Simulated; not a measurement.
## Charge state 0 of V_Cl (site 2) in K2SnCl6 (P2_1/c)

Aim: the structure, spin and electronic states of V_Cl (site 2) in K2SnCl6 (P2_1/c) with charge 0. The model is a cell of 54 host atoms with 1 Cl taken out.

Method: plane-wave PAW DFT, PBEsol; relaxation and single points of a defect supercell.

## 1. The structure

The cell holds 53 atoms: 12 K, 6 Sn and 35 Cl. Cell: a = 15.861 Å, b = 10.129 Å, c = 12.111 Å, α = 66.5°, β = 120.6°, γ = 106.8°. It derives from K2SnCl6 (space group P2_1/c). Nearest the centre at fractional (0.518, 0.260, 0.469): Sn14 at 2.45 Å, K8 at 3.24 Å, K4 at 3.38 Å, K12 at 3.39 Å, Cl52 at 3.46 Å, Cl35 at 3.46 Å, Cl49 at 3.47 Å, Cl30 at 3.48 Å.

Known beforehand: the electronic dielectric constant, 2.87, and the static one, principal values (5.71, 6.14, 6.27), from a response run on this crystal (DFPT, PBEsol) at that run's own cell.

The cell's shortest repeat is 10.1 Å.

Spin is on, and the cell's moment is fixed at 1 μB.

## 2. Relaxing the atoms, PBEsol

Each atom starts 0.05 Å or so off its site in a random direction. Forces are taken at one point at (¼, ¼, ¼). The electron count is odd, so at least one spin is unpaired; this run locks the moment at 1 μB.

Input file q0_M1.relax/input.yaml:

```yaml
crystal:
  lattice:
    - [14.09296941, 7.27671079, 0.02961497]
    - [-7.0464847, 7.27671079, -0.01480748]
    - [-6.96944623, 0.0, 9.90513841]
  atoms:
    - { symbol: K, position: [0.05718115, 0.38136179, 0.7491195] }
    - { symbol: K, position: [0.39051448, 0.04802845, 0.7491195] }
    - { symbol: K, position: [0.72384781, 0.71469512, 0.7491195] }
    - { symbol: K, position: [0.27615219, 0.28530488, 0.2508805] }
    - { symbol: K, position: [0.60948552, 0.95197155, 0.2508805] }
    - { symbol: K, position: [0.94281885, 0.61863821, 0.2508805] }
    - { symbol: K, position: [0.26481919, 0.79663787, 0.2491195] }
    - { symbol: K, position: [0.59815252, 0.46330454, 0.2491195] }
    - { symbol: K, position: [0.93148586, 0.12997121, 0.2491195] }
    - { symbol: K, position: [0.06851414, 0.87002879, 0.7508805] }
    - { symbol: K, position: [0.40184748, 0.53669546, 0.7508805] }
    - { symbol: K, position: [0.73518081, 0.20336213, 0.7508805] }
    - { symbol: Sn, position: [0.16666667, 0.33333333, 0.5] }
    - { symbol: Sn, position: [0.5, 0.0, 0.5] }
    - { symbol: Sn, position: [0.83333333, 0.66666667, 0.5] }
    - { symbol: Sn, position: [0.0, 0.0, 0.0] }
    - { symbol: Sn, position: [0.33333333, 0.66666667, 0.0] }
    - { symbol: Sn, position: [0.66666667, 0.33333333, 0.0] }
    - { symbol: Cl, position: [0.16615857, 0.55672598, 0.96869942] }
    - { symbol: Cl, position: [0.4994919, 0.22339265, 0.96869942] }
    - { symbol: Cl, position: [0.83282523, 0.89005931, 0.96869942] }
    - { symbol: Cl, position: [0.29228146, 0.90087267, 0.96415907] }
    - { symbol: Cl, position: [0.62561479, 0.56753934, 0.96415907] }
    - { symbol: Cl, position: [0.95894813, 0.23420601, 0.96415907] }
    - { symbol: Cl, position: [0.18423554, 0.59287992, 0.46869942] }
    - { symbol: Cl, position: [0.51756887, 0.25954658, 0.46869942] }
    - { symbol: Cl, position: [0.8509022, 0.92621325, 0.46869942] }
    - { symbol: Cl, position: [0.1490978, 0.07378675, 0.53130058] }
    - { symbol: Cl, position: [0.48243113, 0.74045342, 0.53130058] }
    - { symbol: Cl, position: [0.81576446, 0.40712008, 0.53130058] }
    - { symbol: Cl, position: [0.3301787, 0.97666716, 0.46415907] }
    - { symbol: Cl, position: [0.66351204, 0.64333383, 0.46415907] }
    - { symbol: Cl, position: [0.99684537, 0.3100005, 0.46415907] }
    - { symbol: Cl, position: [0.00315463, 0.6899995, 0.53584093] }
    - { symbol: Cl, position: [0.33648796, 0.35666617, 0.53584093] }
    - { symbol: Cl, position: [0.6698213, 0.02333284, 0.53584093] }
    - { symbol: Cl, position: [0.27771321, 0.72975885, 0.75807086] }
    - { symbol: Cl, position: [0.61104654, 0.39642552, 0.75807086] }
    - { symbol: Cl, position: [0.94437988, 0.06309219, 0.75807086] }
    - { symbol: Cl, position: [0.04105187, 0.76579399, 0.03584093] }
    - { symbol: Cl, position: [0.37438521, 0.43246066, 0.03584093] }
    - { symbol: Cl, position: [0.70771854, 0.09912733, 0.03584093] }
    - { symbol: Cl, position: [0.05562012, 0.93690781, 0.24192914] }
    - { symbol: Cl, position: [0.38895346, 0.60357448, 0.24192914] }
    - { symbol: Cl, position: [0.72228679, 0.27024115, 0.24192914] }
    - { symbol: Cl, position: [0.16717477, 0.10994069, 0.03130058] }
    - { symbol: Cl, position: [0.5005081, 0.77660735, 0.03130058] }
    - { symbol: Cl, position: [0.83384143, 0.44327402, 0.03130058] }
    - { symbol: Cl, position: [0.22726817, 0.2802039, 0.74192914] }
    - { symbol: Cl, position: [0.5606015, 0.94687056, 0.74192914] }
    - { symbol: Cl, position: [0.89393483, 0.61353723, 0.74192914] }
    - { symbol: Cl, position: [0.10606517, 0.38646277, 0.25807086] }
    - { symbol: Cl, position: [0.4393985, 0.05312944, 0.25807086] }
    - { symbol: Cl, position: [0.77273183, 0.7197961, 0.25807086] }
  supercell: [1, 1, 1]
  defects: [{ vacancy: 25 }]
basis:
  ecutwfc: 420
  xc_grid: 2
hamiltonian:
  xc: pbesol
kpoints:
  mp_grid: { grid: [1, 1, 1], shift: [0.25, 0.25, 0.25] }
magnetization:
  spin_polarized: true
  initial_magnetization: 1
  spin_locking: { lock_magnetization: hard }
scf:
  occupations: { method: fixed }
  max_iter: 100
output:
  forces: true
  charged_corrections:
    epsilon: 2.87
    static_epsilon: [[6.18, 0.0, -0.06], [0.0, 5.71, 0.0], [-0.06, 0.0, 6.23]]
relax:
  f_tol: 0.02
  max_steps: 80
  random_displacement: { amplitude: 0.05, seed: 8399 }
checkpoint:
  write: "../q0_M1.relax.run"
  compress: false
  write_wavefunctions: true
  write_every: 100000
```

Launch:

```sh
dft run input.yaml --threads 4 --pin off --max-ram 7536MiB --backend cpu --events-out ev --progress --plain --runs-dir out
```

Numbers of over 12 decimals in the logs are rounded to 6 here.

The log of the run:

```text
[... repeated set-up lines and file paths are left out, and long positions are rounded to six places ...]
Engine: dft, x86_64-unknown-linux-gnu
Pseudopotentials: kind: paw
Pseudopotential: K, paw, valence charge 9, recommended cutoff 420 eV (normal), K.paw
Pseudopotential: Sn, paw, valence charge 14, recommended cutoff 420 eV (normal), Sn.paw
Pseudopotential: Cl, paw, valence charge 7, recommended cutoff 420 eV (normal), Cl.paw
Functional definition: PBEsol
  exchange = pbesol_x
  correlation = pbesol_c
Crystal: 53 atoms, lattice volume = 1525.918 Å³
Basis set: ecut = 420 eV, 29843 PW (Γ), exchange–correlation on 216×144×162 points (8 copies of the dense FFT grid, shifted against one another)
Bands: 272, of which v1, the nominal top of the filled ones, is band 219 counted from 1 (218 counted from 0)
Symmetry: 1 space group operations
k-points: 1
Non-local potential: K, projectors of the file, l = 0: 3, l = 1: 2, l = 2: 2
Non-local potential: Sn, projectors of the file, l = 0: 2, l = 1: 2, l = 2: 2, l = 3: 2
Non-local potential: Cl, projectors of the file, l = 0: 2, l = 1: 2, l = 2: 2
PAW form: soft (Blöchl's): semilocal exchange-correlation on the pseudo side does not see the compensation charge
PAW frozen core: K, regenerated for the run's functional, and the local potential with it (the file was generated under x = pbe(κ = 0.804, μ = 0.219515), c = pbe(β = 0.066725))
PAW frozen core: Sn, regenerated for the run's functional, and the local potential with it (the file was generated under x = pbe(κ = 0.804, μ = 0.219515), c = pbe(β = 0.066725))
PAW frozen core: Cl, regenerated for the run's functional, and the local potential with it (the file was generated under x = pbe(κ = 0.804, μ = 0.219515), c = pbe(β = 0.066725))
PAW one-centre angular grid: K, 110 points (default); XC on 64 Gauss nodes
PAW one-centre angular grid: Sn, 590 points (default); XC on 64 Gauss nodes
PAW one-centre angular grid: Cl, 110 points (default); XC on 64 Gauss nodes
Initial density: superposition of atomic densities (chi_scale 0.1, normalization cell, long waves kept (reshape's long-wave potential 0.18 eV rms))
Starting moments: Σ|m| = 1 μB on 53 of 53 sites
Initial wavefunctions: pseudopotential atomic-orbital guess
Functional: x = pbesol(κ = 0.804, μ = 0.123457), c = pbesol(β = 0.046)
SCF iter   1: F=—  HF=-91117.219644 eV  |F-HF|=—  |Δ(HF+E_count)|=         —  Δρ=2.22e-2 (↑2.14e-2 ↓2.22e-2)  dr2=4.63e1  dr2_m=7.79e-2  M=1.000 μB ∫|m|=1.053 μB  β_m=0.30  ethr=3.10e-3  ⟨swp⟩=5.0  Hψ=1614  notcnv=0  defer=102
preconditioner: auto → Resta (q_TF=auto, 2.215 Å⁻¹)  ε∞=2.9  [insulator: Δε(μ)=1.342 eV  Ē_g=12.932 eV  n_scr=286 (ndim 8)  ℏωp=17.9 eV  f_vac=0.023  ε∞_Penn≈2.9]
spin=Collinear: Resta preconditioning applied to the charge; magnetization (m = ρ↑ − ρ↓) channel mixes plain (no charge-response kernel on spin).
SCF iter   2: F=—  HF=-91105.355270 eV  |F-HF|=—  |Δ(HF+E_count)|=    1.19e1  Δρ=1.36e-2 (↑1.31e-2 ↓1.36e-2)  dr2=1.92e1  dr2_m=4.19e-2  M=1.000 μB ∫|m|=1.057 μB  β_m=0.55  ethr=3.10e-3  ⟨swp⟩=2.5  Hψ=948  notcnv=0  defer=97
SCF iter   3: F=—  HF=-91096.409390 eV  |F-HF|=—  |Δ(HF+E_count)|=    8.95e0  Δρ=3.21e-3 (↑3.14e-3 ↓3.21e-3)  dr2=1.16e0  dr2_m=1.93e-3  M=1.000 μB ∫|m|=1.073 μB  β_m=0.72  ethr=3.10e-3  ⟨swp⟩=3.0  Hψ=904  notcnv=0  defer=102
SCF iter   4: F=—  HF=-91095.956995 eV  |F-HF|=—  |Δ(HF+E_count)|=   4.52e-1  Δρ=8.82e-4 (↑8.75e-4 ↓8.82e-4)  dr2=8.15e-2  dr2_m=2.41e-5  M=1.000 μB ∫|m|=1.082 μB  β_m=0.80  ethr=2.65e-4  ⟨swp⟩=2.0  Hψ=749  notcnv=0  defer=103
SCF iter   5: F=—  HF=-91095.964622 eV  |F-HF|=—  |Δ(HF+E_count)|=   7.63e-3  Δρ=2.56e-4 (↑2.55e-4 ↓2.56e-4)  dr2=4.76e-3  dr2_m=4.95e-6  M=1.000 μB ∫|m|=1.082 μB  β_m=0.90  ethr=1.86e-5  ⟨swp⟩=3.0  Hψ=739  notcnv=0  defer=103
SCF iter   6: F=—  HF=-91095.971368 eV  |F-HF|=—  |Δ(HF+E_count)|=   6.75e-3  Δρ=9.10e-5 (↑9.10e-5 ↓9.07e-5)  dr2=9.34e-4  dr2_m=1.62e-7  M=1.000 μB ∫|m|=1.082 μB  β_m=0.84  ethr=1.09e-6  ⟨swp⟩=2.0  Hψ=793  notcnv=0  defer=103
SCF iter   7: F=—  HF=-91095.971728 eV  |F-HF|=—  |Δ(HF+E_count)|=   3.60e-4  Δρ=2.66e-5 (↑2.66e-5 ↓2.59e-5)  dr2=8.04e-5  dr2_m=6.06e-8  M=1.000 μB ∫|m|=1.082 μB  β_m=0.92  ethr=2.14e-7  ⟨swp⟩=2.0  Hψ=790  notcnv=0  defer=103
SCF iter   8: F=—  HF=-91095.971877 eV  |F-HF|=—  |Δ(HF+E_count)|=   1.49e-4  Δρ=9.83e-6 (↑9.83e-6 ↓9.55e-6)  dr2=1.10e-5  dr2_m=4.10e-9  M=1.000 μB ∫|m|=1.082 μB  β_m=0.92  ethr=2.29e-9  ⟨swp⟩=4.5  Hψ=1638  notcnv=0
SCF iter   9: F=-91095.971896 eV  HF=-91095.971894 eV  |F-HF|=1.56e-6  |Δ(HF+E_count)|=   1.68e-5  Δρ=3.09e-6 (↑3.09e-6 ↓2.92e-6)  dr2=1.25e-6  dr2_m=1.16e-9  M=1.000 μB ∫|m|=1.082 μB  ethr=2.29e-9  ⟨swp⟩=4.0  Hψ=1405  notcnv=0
SCF 1 converged in 9 iterations: F = -91095.971896 eV  dr2 = 1.25e-6
  greatest PAW one-centre occupation: 0.995 electrons in one spin orbital (limit 2), on the Sn atom at site 13 (counted from 0), in its partial waves of l = 2
relax step   1: F+E_penalty+E_count = -91095.97189551 eV  Δ(F+E_penalty+E_count) = +0.000e0 eV  max|allowed force component| = 1.138e0 eV/Å  Δτ_max = 0.0000 Å  (9 SCF iters, dr2 threshold 1.00e-5 eV, accepted)
[... the SCF cycles and remarks between the steps are left out from here to the last step ...]
relax step   2: F+E_penalty+E_count = -91096.46923207 eV  Δ(F+E_penalty+E_count) = -4.973e-1 eV  max|allowed force component| = 2.313e-1 eV/Å  Δτ_max = 0.1683 Å  (6 SCF iters, dr2 threshold 8.09e-5 eV, accepted)
relax step   3: F+E_penalty+E_count = -91096.53773629 eV  Δ(F+E_penalty+E_count) = -6.850e-2 eV  max|allowed force component| = 1.042e-1 eV/Å  Δτ_max = 0.2000 Å  (7 SCF iters, dr2 threshold 3.34e-6 eV, accepted)
relax step   4: F+E_penalty+E_count = -91096.55937180 eV  Δ(F+E_penalty+E_count) = -2.164e-2 eV  max|allowed force component| = 2.775e-2 eV/Å  Δτ_max = 0.0880 Å  (7 SCF iters, dr2 threshold 6.79e-7 eV, accepted)
SCF iter   1: F=—  HF=-91096.562146 eV  |F-HF|=—  |Δ(HF+E_count)|=         —  Δρ=3.61e-4 (↑3.37e-4 ↓3.61e-4)  dr2=8.82e-3  dr2_m=3.59e-5  M=1.000 μB ∫|m|=1.096 μB  β_m=0.30  ethr=2.08e-5  ⟨swp⟩=5.0  Hψ=1101  notcnv=0  defer=103
SCF iter   2: F=—  HF=-91096.560190 eV  |F-HF|=—  |Δ(HF+E_count)|=   1.96e-3  Δρ=2.23e-4 (↑2.06e-4 ↓2.23e-4)  dr2=3.24e-3  dr2_m=1.96e-5  M=1.000 μB ∫|m|=1.096 μB  β_m=0.52  ethr=2.02e-6  ⟨swp⟩=2.0  Hψ=642  notcnv=0  defer=103
SCF iter   3: F=—  HF=-91096.559169 eV  |F-HF|=—  |Δ(HF+E_count)|=   1.02e-3  Δρ=4.75e-5 (↑4.61e-5 ↓4.75e-5)  dr2=9.49e-5  dr2_m=1.75e-6  M=1.000 μB ∫|m|=1.096 μB  β_m=0.73  ethr=7.41e-7  ⟨swp⟩=2.0  Hψ=861  notcnv=0  defer=97
SCF iter   4: F=—  HF=-91096.560553 eV  |F-HF|=—  |Δ(HF+E_count)|=   1.38e-3  Δρ=8.32e-6 (↑8.32e-6 ↓7.74e-6)  dr2=5.69e-6  dr2_m=5.14e-8  M=1.000 μB ∫|m|=1.096 μB  β_m=0.73  ethr=2.17e-8  ⟨swp⟩=2.0  Hψ=883  notcnv=0  defer=96
SCF iter   5: F=—  HF=-91096.560554 eV  |F-HF|=—  |Δ(HF+E_count)|=   3.57e-7  Δρ=2.96e-6 (↑2.92e-6 ↓2.96e-6)  dr2=5.75e-7  dr2_m=2.77e-9  M=1.000 μB ∫|m|=1.096 μB  β_m=0.85  ethr=1.30e-9  ⟨swp⟩=2.0  Hψ=861  notcnv=0  defer=96
SCF iter   6: F=-91096.560554 eV  HF=-91096.560554 eV  |F-HF|=5.53e-8  |Δ(HF+E_count)|=   5.75e-7  Δρ=8.23e-7 (↑8.17e-7 ↓8.23e-7)  dr2=6.40e-8  dr2_m=1.37e-10  M=1.000 μB ∫|m|=1.096 μB  ethr=2.29e-11  ⟨swp⟩=4.0  Hψ=1635  notcnv=0
SCF 5 converged in 6 iterations: F = -91096.560554 eV  dr2 = 6.40e-8
relax step   5: F+E_penalty+E_count = -91096.56055432 eV  Δ(F+E_penalty+E_count) = -1.183e-3 eV  max|allowed force component| = 1.067e-2 eV/Å  Δτ_max = 0.0186 Å  (6 SCF iters, accepted)
NSCF: frozen V_eff on 1 k-points
the band table was solved once a step of the walk had ended and its energy, with any forces and stress, was formed, with the checks that follow a solve (2748 applications of the Hamiltonian). They found nothing against the state; [...]
SCF converged after 6 iterations
Stability checked in part: among states of this total moment the steps that led to this state did not find it unstable. No probe was made; neither looks for a lower state of another moment (fixed_total_moment; see scf.lower_state_search)
Magnetization: 1.0000 μB (219.0000 up, 218.0000 down)
Absolute magnetization: 1.0592 μB (∫|ρ↑−ρ↓|, with the PAW one-centre terms)
Spin contamination: 0.0013 ħ² per cell (⟨S²⟩ above its minimum at these occupations)
Per-site moments (μB) at R_I (Å): [(6.838849091939592e-6, 1.301245), (-0.000126548, 1.301941), (3.4002943242018106e-5, 1.302496), [... 50 left out ...]
Free energy (F): -91096.560554 eV
Harris-Foulkes:  -91096.560554 eV  (|F-HF|=5.53e-8)
Internal energy: -91096.560554 eV  (E = F + TS)
E sigma→0 (E₀):  -91096.560554 eV
Fermi energy:    3.593121 (↑ 3.593121, ↓ 1.507787) eV
--- Per-component energies (eV) ---
  E_band       = -3191.549732
  E_kinetic    = 9798.665915
  E_local      = -26556.298149  (includes V_loc(G=0)·N_el)
  E_nonlocal   = 1005.261546
  E_hartree    = 10891.720486
  E_xc         = -7570.498756
  E_vxc        = -6775.642802  (∫ρ·V_xc dr)
  E_paw        = -56034.208768  (= ΣΔE_a)
  E_vpaw       = -2446.982293  (= ΣTr[D̂ρ^β])
  E_aug_tail   = 0.003248  (compensation charges beyond the density's cutoff)
  E_ewald      = -22636.954861
  E_core_change = 5.748784  (= ΣΔE_core)
  E_smearing   = -0.000000  (= −TS)
  E_closure    = -0.000000  (closes the sum)
  Σ components = -91096.560554   (vs F -91096.560554, Δ=0.00e0)
--- Forces (eV/Å), atoms counted from 1 ---
  atom   1  K     -0.00449181    -0.00232274    -0.00006622
  atom   2  K      0.00408945     0.00528173    -0.00091012
  [... 1 atom left out ...]
  atom   4  K      0.00525893    -0.00376510     0.00125165
  [... 3 atoms left out ...]
  atom   8  K      0.00319060     0.00057917     0.00387089
  [... 3 atoms left out ...]
  atom  12  K     -0.00443879     0.00004607    -0.00480593
  [... 1 atom left out ...]
  atom  14  Sn     0.00483700     0.00593984    -0.00455218
  [... 15 atoms left out ...]
  atom  30  Cl    -0.00875580    -0.00520830    -0.00310765
  [... 3 atoms left out ...]
  atom  34  Cl    -0.00652463    -0.00296759    -0.00079479
  atom  35  Cl     0.00268623     0.00456190    -0.00038784
  [... 1 atom left out ...]
  atom  37  Cl     0.00061055    -0.00128188     0.00433747
  [... 11 atoms left out ...]
  atom  49  Cl    -0.00275568    -0.00254163     0.01067235
  [... 2 atoms left out ...]
  atom  52  Cl    -0.00155805    -0.00141970    -0.00427802
  [... 1 atom left out ...]
  max |Σ_I F_I| component: 6.13e-5 eV/Å
--- Band table (eV) ---
  k-point 0 ↑: bands = ["-25.8901", "-25.8002", "-25.7792", "-25.7672", [... 264 left out ...] "10.1093", "10.1263", "10.1639", "10.2130"]
  k-point 0 ↓: bands = ["-25.8901", "-25.8003", "-25.7792", "-25.7672", [... 264 left out ...] "10.1173", "10.1325", "10.1724", "10.2168"]
--- Relaxed structure (5 steps of the walk, 5 accepted, 0 SCFs on fresh bases) ---
  F+E_penalty+E_count = -91096.56055432 eV   max|allowed force component| = 1.067e-2 eV/Å
  atoms:
    - { symbol: K, position: [0.056936, 0.378561, 0.746231] }
    - { symbol: K, position: [0.385968, 0.042228, 0.751510] }
    [... 1 atom left out ...]
    - { symbol: K, position: [0.255797, 0.275764, 0.236622] }
    [... 3 atoms left out ...]
    - { symbol: K, position: [0.600304, 0.478074, 0.228965] }
    [... 3 atoms left out ...]
    - { symbol: K, position: [0.746192, 0.192887, 0.764834] }
    [... 1 atom left out ...]
    - { symbol: Sn, position: [0.499436, -0.002284, 0.506370] }
    [... 15 atoms left out ...]
    - { symbol: Cl, position: [0.323118, 0.983777, 0.466132] }
    [... 3 atoms left out ...]
    - { symbol: Cl, position: [0.334526, 0.351053, 0.533559] }
    - { symbol: Cl, position: [0.677056, 0.036288, 0.539146] }
    [... 1 atom left out ...]
    - { symbol: Cl, position: [0.615708, 0.394655, 0.753239] }
    [... 11 atoms left out ...]
    - { symbol: Cl, position: [0.564587, 0.958516, 0.755491] }
    [... 2 atoms left out ...]
    - { symbol: Cl, position: [0.437552, 0.073123, 0.251750] }
    [... 1 atom left out ...]
```

Wall time 82 s (4 threads of Intel Xeon 6975P-C (Granite Rapids), shared host); peak memory 4.3 GiB; 5.3 min of CPU time.

The steps of the relaxation:

```csv
step,energy less that of the first step (eV),largest force component (eV/Å)
1,0.0000,1.1380
2,-0.4973,0.2313
3,-0.5658,0.1042
4,-0.5875,0.0278
5,-0.5887,0.0107
```

The atoms that moved most (Å, from the sites as typed, ahead of the random displacement, the mean shift of all atoms taken out):

```csv
atom,dx,dy,dz,length
K4,-0.122,-0.214,-0.137,0.282
K8,0.065,0.127,-0.195,0.241
Cl49,-0.122,0.117,0.139,0.220
K12,0.130,0.008,0.144,0.194
Cl52,-0.125,0.136,-0.058,0.193
Cl30,-0.165,0.004,0.024,0.167
K5,-0.141,0.075,0.035,0.163
Cl43,-0.025,-0.151,0.033,0.156
```

The largest force component ends at 0.0107 eV/Å, within the tolerance of 0.02 eV/Å. The energy fell by 0.59 eV, counted from the randomly displaced start.

The atoms nearest to the centre after the run:

```csv
atom,distance (Å)
Sn14,2.460
Cl52,3.355
Cl35,3.435
K8,3.483
Cl49,3.484
Cl30,3.509
K12,3.562
Cl37,3.638
K4,3.646
```

[end of part 1 of 3]

[Logs are printed without paths, hosts, clocks, repeated set-up lines and the standing remarks that a program may print on its own settings, such as how far it seeks lower states.]

[Hosts, paths, dates, database ids (printed as entryN), source tags and the programs' standing remarks are cut or masked in the printed files.]

[A defect's name tells the site on which it was built; relaxed atoms can leave that site.]

[For some hosts the program warned that the k-mesh of the response run may be too coarse for force constants and the static dielectric constant; such warnings are not shown here.]
